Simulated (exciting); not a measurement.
# Electron–core-hole interaction in the Ca K spectrum of CaS (Oldhamite)

How far do the exchange and direct terms reshape the Ca K edge of CaS (Oldhamite)?

Calculated with exciting sodium; X-ray absorption, core-level Bethe-Salpeter equation, exchange and statically screened direct term, Tamm-Dancoff, all-electron LAPW+lo LDA.

Most raw output is cut from this account.

The database entry behind the starting cell differs from later determinations by our own check (0.1 to 0.3 % short, probably kX units), so it need not match the best structure at ambient conditions.

### Step 1. The structure

The structure is cubic, space group Fm-3m (No. 225). Conventional cell: a = 5.686 Å, b = 5.686 Å, c = 5.686 Å, α = 90.00°, β = 90.00°, γ = 90.00°. Nearest to Ca lie 6 S at 2.84 Å. Nearest to S lie 6 Ca at 2.84 Å. Farther neighbours and most contacts between anions are not listed.

Coordinates:

```cif
data_structure
_symmetry_space_group_name_H-M 'P 1'
_symmetry_Int_Tables_number 1
_cell_length_a 4.0206
_cell_length_b 4.0206
_cell_length_c 4.0206
_cell_angle_alpha 60.000
_cell_angle_beta 60.000
_cell_angle_gamma 60.000
_cell_volume 45.96
loop_
_atom_site_label
_atom_site_type_symbol
_atom_site_fract_x
_atom_site_fract_y
_atom_site_fract_z
_atom_site_occupancy
Ca1 Ca 0.00000 0.00000 0.00000 1
S2 S 0.50000 0.50000 0.50000 1
```

Differences between curves are given as r.m.s. difference over r.m.s. height.

### Step 2. Ground state

The species files are the program's own, with muffin-tin radii set in the input.

Input file input.xml:

```
<input>
  <title>CaS</title>
  <structure speciespath="." autormt="false" epslat="1.0e-5">
    <crystal>
      <basevect>0.0000000000 5.3724913713 5.3724913713</basevect>
      <basevect>5.3724913713 0.0000000000 5.3724913713</basevect>
      <basevect>5.3724913713 5.3724913713 0.0000000000</basevect>
    </crystal>
    <species speciesfile="Ca.xml" rmt="2.464">
      <atom coord="0.0000000000 0.0000000000 0.0000000000"/>
    </species>
    <species speciesfile="S.xml" rmt="2.300">
      <atom coord="0.5000000000 0.5000000000 0.5000000000"/>
    </species>
  </structure>
  <groundstate do="fromscratch" xctype="LDA_PW" ngridk="4 4 4" rgkmax="7" gmaxvr="14" nempty="8" swidth="0.001" maxscl="100" epsengy="1e-5"/>
</input>
```

Run with:

```bash
$ OMP_NUM_THREADS=1 mpirun -n 2 exciting
```

Run time: 10 s. Hardware: 2 MPI ranks of Arm Neoverse V1, shared host.

The warnings file holds hints only, no warning.

The mesh shows a gap of 2.14 eV. Core levels (Dirac, from the valence top):

```csv
atom,level,energy (eV)
Ca,1s1/2,-3929.5
Ca,2s1/2,-404.9
Ca,2p1/2,-328.8
Ca,2p3/2,-325.1
S,1s1/2,-2388.6
S,2s1/2,-202.6
S,2p1/2,-149.1
S,2p3/2,-147.9
```

### Step 3. A richer basis for the empty states

Each species file gets more local orbitals, built from u and its energy derivative at 0.15 Ha and u at 0.9 Ha.

input.xml is that of step 2.

Input file SPECIES.xml, added lines:

```
<lo l="L">  <!-- L = 0, 1, 2 -->
  <wf matchingOrder="0" trialEnergy="0.1500" searchE="false"/>
  <wf matchingOrder="1" trialEnergy="0.1500" searchE="false"/>
  <wf matchingOrder="0" trialEnergy="0.9000" searchE="false"/>
</lo>
```

Run with:

```bash
$ OMP_NUM_THREADS=1 mpirun -n 2 exciting
```

The job ended after 12 s (2 MPI ranks).

Against the first ground state the total energy moves by -6 meV an atom and the gap by 0.00 eV.

### Step 4. Screening, kernels and BSE for Ca atom 1

The absorber has 6 S at 2.84 Å (octahedral, site symmetry m-3m).

input.xml, as its differences from that of step 3:

```diff
@@ -15,3 +15,20 @@
   </structure>
-  <groundstate do="fromscratch" xctype="LDA_PW" ngridk="4 4 4" rgkmax="7" gmaxvr="14" nempty="8" swidth="0.001" maxscl="100" epsengy="1e-5"/>
+  <groundstate do="skip" xctype="LDA_PW" ngridk="4 4 4" rgkmax="7" gmaxvr="14" nempty="8" swidth="0.001" maxscl="100" epsengy="1e-5"/>
+  <xs xstype="BSE" ngridk="5 5 5" ngridq="5 5 5" vkloff="0.097 0.273 0.493" rgkmax="7" nempty="27" gqmax="3" lmaxapwwf="5" lmaxemat="2" broad="0.01654" tevout="true">
+    <energywindow intv="144.042 145.659" points="439"/>
+    <screening screentype="full" nempty="45"/>
+    <BSE xas="true" xasspecies="1" xasatom="1" xasedge="K" bsetype="singlet" nstlxas="1 23"/>
+    <qpointset>
+      <qpoint>0 0 0</qpoint>
+    </qpointset>
+    <plan>
+      <doonly task="xsgeneigvec"/>
+      <doonly task="writepmatxs"/>
+      <doonly task="scrgeneigvec"/>
+      <doonly task="scrwritepmat"/>
+      <doonly task="screen"/>
+      <doonly task="scrcoulint"/>
+      <doonly task="exccoulint"/>
+    </plan>
+  </xs>
 </input>
```

Input file input.xml for the last start (plan only):

```
  <plan>
    <doonly task="bse"/>
  </plan>
```

Run with:

```bash
$ OMP_NUM_THREADS=1 mpirun -n 2 exciting
$ OMP_NUM_THREADS=2 exciting
```

The job ended after 34 min (2 MPI ranks).

Wall time by task: xsgeneigvec 3.9 s, writepmatxs 15 s, scrgeneigvec 3.4 s, scrwritepmat 2.1 s, screen 1.7 min, scrcoulint 13 min, exccoulint 16 min, bse 2.7 min.

The Ca K spectrum of Ca atom 1 (energy from the Kohn–Sham onset, core level to the lowest empty state found on the meshes used, 3931.59 eV; the ground-state mesh sets it, and the shifted mesh has its lowest transition 0.08 eV above it; Im ε scaled to the maximum of the singlet run; cut below the end of the band set):

```csv
E (eV),Im ε
-2.5,0.02
-2.0,0.03
-1.5,0.03
-1.0,0.04
-0.5,0.05
0.0,0.07
0.5,0.10
1.0,0.18
1.5,0.32
2.0,0.46
2.5,0.57
3.0,0.78
3.5,0.94
4.0,0.88
4.5,0.77
5.0,0.83
5.5,0.87
6.0,0.97
6.5,0.97
7.0,0.88
7.5,0.76
8.0,0.69
8.5,0.57
9.0,0.46
9.5,0.42
10.0,0.49
10.5,0.57
11.0,0.54
11.5,0.57
12.0,0.48
12.5,0.47
13.0,0.50
13.5,0.45
14.0,0.50
14.5,0.58
15.0,0.60
15.5,0.53
16.0,0.50
16.5,0.43
17.0,0.37
17.5,0.38
18.0,0.41
18.5,0.45
19.0,0.55
19.5,0.62
20.0,0.67
20.5,0.59
21.0,0.45
21.5,0.38
```

Maxima (height): 3.6 eV (0.95), 6.2 eV (1.00), 10.4 eV (0.57), 11.3 eV (0.57), 13.0 eV (0.50), 14.9 eV (0.60) and 20.1 eV (0.67).

The Hamiltonian has 5750 rows. The lowest groups of eigenvalues and the brightest ones, on the scale above (the program counts from the shifted mesh's onset, 0.08 eV higher). Core spinors bring spin-forbidden partners, so dark means forbidden by spin or by symmetry, and the shifted mesh splits states that symmetry would keep together:

```csv
energy (eV),states within 10 meV,relative strength
-3.737,6,dark
-2.939,2,2.1e-4
-2.919,2,dark
-0.267,2,dark
-0.027,4,1.6e-4
0.051,2,dark
1.160,4,0.067
5.070,4,0.56
5.993,4,1.00
6.089,4,0.77
6.139,2,0.65
11.371,4,0.82
12.894,4,0.61
19.377,4,0.55
```

### Step 5. Independent particles

input.xml, as its differences from that of step 4:

```diff
@@ -19,3 +19,3 @@
     <screening screentype="full" nempty="45"/>
-    <BSE xas="true" xasspecies="1" xasatom="1" xasedge="K" bsetype="singlet" nstlxas="1 23"/>
+    <BSE xas="true" xasspecies="1" xasatom="1" xasedge="K" bsetype="IP" nstlxas="1 23"/>
     <qpointset>
@@ -24,9 +24,3 @@
     <plan>
-      <doonly task="xsgeneigvec"/>
-      <doonly task="writepmatxs"/>
-      <doonly task="scrgeneigvec"/>
-      <doonly task="scrwritepmat"/>
-      <doonly task="screen"/>
-      <doonly task="scrcoulint"/>
-      <doonly task="exccoulint"/>
+      <doonly task="bse"/>
     </plan>
```

Run with:

```bash
$ OMP_NUM_THREADS=2 exciting
```

The job ended after 1.5 s (2 threads).

Maxima (height): 8.5 eV (0.86), 12.1 eV (0.60), 13.6 eV (0.54), 16.4 eV (0.68) and 21.0 eV (0.92); 1 lower ones aren't listed. Against the singlet run the r.m.s. difference is 46 %. The highest maximum lies at 21.0 eV (0.92), against 6.2 eV (1.00).

### Step 6. Exchange alone

input.xml, as its differences from that of step 5:

```diff
@@ -19,3 +19,3 @@
     <screening screentype="full" nempty="45"/>
-    <BSE xas="true" xasspecies="1" xasatom="1" xasedge="K" bsetype="IP" nstlxas="1 23"/>
+    <BSE xas="true" xasspecies="1" xasatom="1" xasedge="K" bsetype="RPA" nstlxas="1 23"/>
     <qpointset>
```

Run with:

```bash
$ OMP_NUM_THREADS=2 exciting
```

Elapsed: 2.8 min, on 2 threads.

Maxima (height): 8.5 eV (0.86), 12.1 eV (0.60), 13.6 eV (0.54), 16.4 eV (0.68) and 21.0 eV (0.92); 1 lower ones aren't listed. The spectrum is that of the independent-particle run within 1 %.

### Step 7. Direct term alone

input.xml, as its differences from that of step 6:

```diff
@@ -19,3 +19,3 @@
     <screening screentype="full" nempty="45"/>
-    <BSE xas="true" xasspecies="1" xasatom="1" xasedge="K" bsetype="RPA" nstlxas="1 23"/>
+    <BSE xas="true" xasspecies="1" xasatom="1" xasedge="K" bsetype="triplet" nstlxas="1 23"/>
     <qpointset>
```

Run with:

```bash
$ OMP_NUM_THREADS=2 exciting
```

It took 2.8 min on 2 threads.

Maxima (height): 3.6 eV (0.95), 6.2 eV (1.00), 11.3 eV (0.57), 14.9 eV (0.60) and 20.1 eV (0.67); 2 lower ones aren't listed. The spectrum is that of the singlet run within 1 %.

### Step 8. From independent particles to the full kernel

```csv
level,curve passes 0.15 (eV),highest maximum (eV),its height
IP,2.6,21.0,0.92
RPA,2.6,21.0,0.92
direct only,0.9,6.2,1.00
singlet,0.9,6.2,1.00
```

```csv
E (eV),IP,RPA,direct only,singlet
-2.0,0.01,0.01,0.03,0.03
-1.0,0.02,0.02,0.04,0.04
0.0,0.02,0.02,0.07,0.07
1.0,0.04,0.04,0.18,0.18
2.0,0.10,0.10,0.46,0.46
3.0,0.18,0.18,0.78,0.78
4.0,0.35,0.35,0.88,0.88
5.0,0.42,0.42,0.83,0.83
6.0,0.47,0.47,0.97,0.97
7.0,0.62,0.62,0.88,0.88
8.0,0.79,0.79,0.69,0.69
9.0,0.79,0.79,0.46,0.46
10.0,0.48,0.48,0.49,0.49
11.0,0.51,0.51,0.54,0.54
12.0,0.59,0.59,0.48,0.48
13.0,0.50,0.50,0.50,0.50
14.0,0.50,0.50,0.50,0.50
15.0,0.56,0.56,0.60,0.60
16.0,0.67,0.67,0.50,0.50
17.0,0.59,0.59,0.37,0.37
18.0,0.43,0.43,0.41,0.41
19.0,0.46,0.46,0.55,0.55
20.0,0.63,0.63,0.67,0.67
21.0,0.92,0.92,0.45,0.45
```

### Step 9. Summary of results

| Item | Value |
| --- | --- |
| absorber and edge | Ca K, atom 1 |
| surroundings | 6 S at 2.84 Å (octahedral, site symmetry m-3m) |
| first bright state | 1.16 eV from the Kohn–Sham onset, on this mesh |
| highest maximum | 6.2 eV |
| cost of the BSE run | 34 min on 2 MPI ranks of Arm Neoverse V1, shared host; the last task ran on as many threads |

In words: Is a core exciton bound? No bright one: the first bright state (over 5 % of the brightest) lies at 1.16 eV from the Kohn–Sham onset and at 1.08 eV from the lowest bare transition of its own mesh; weaker or dark states reach down to -3.74 eV. Exchange alone changes the independent-particle spectrum by 0.0 % r.m.s. Leaving exchange out of the full kernel changes the spectrum by 0.0 % r.m.s. A mesh of 125 points doesn't converge binding energies. Exchange and the short-range direct term aren't converged in the kernel cutoff. The zero comes from the unshifted 4×4×4 ground-state mesh; it is exact only where the band minimum lies on that mesh. The Kohn–Sham onset, 3932 eV, is no photon energy (tabulated edge of the element: 4038.5 eV): the scale needs a rigid shift. Bands and screening come from semilocal DFT, whose small gap overscreens. Quadrupole transitions, which feed the pre-edge, are left out. Vibrations and energy-dependent lifetimes are left out. The structure is a published determination, not relaxed.

[Logs are printed without paths, hosts, clocks, repeated set-up lines and the standing remarks that a program may print on its own settings, such as how far it seeks lower states.]

[Hosts, paths, dates, database ids (printed as entryN), source tags and the programs' standing remarks are cut or masked in the printed files.]
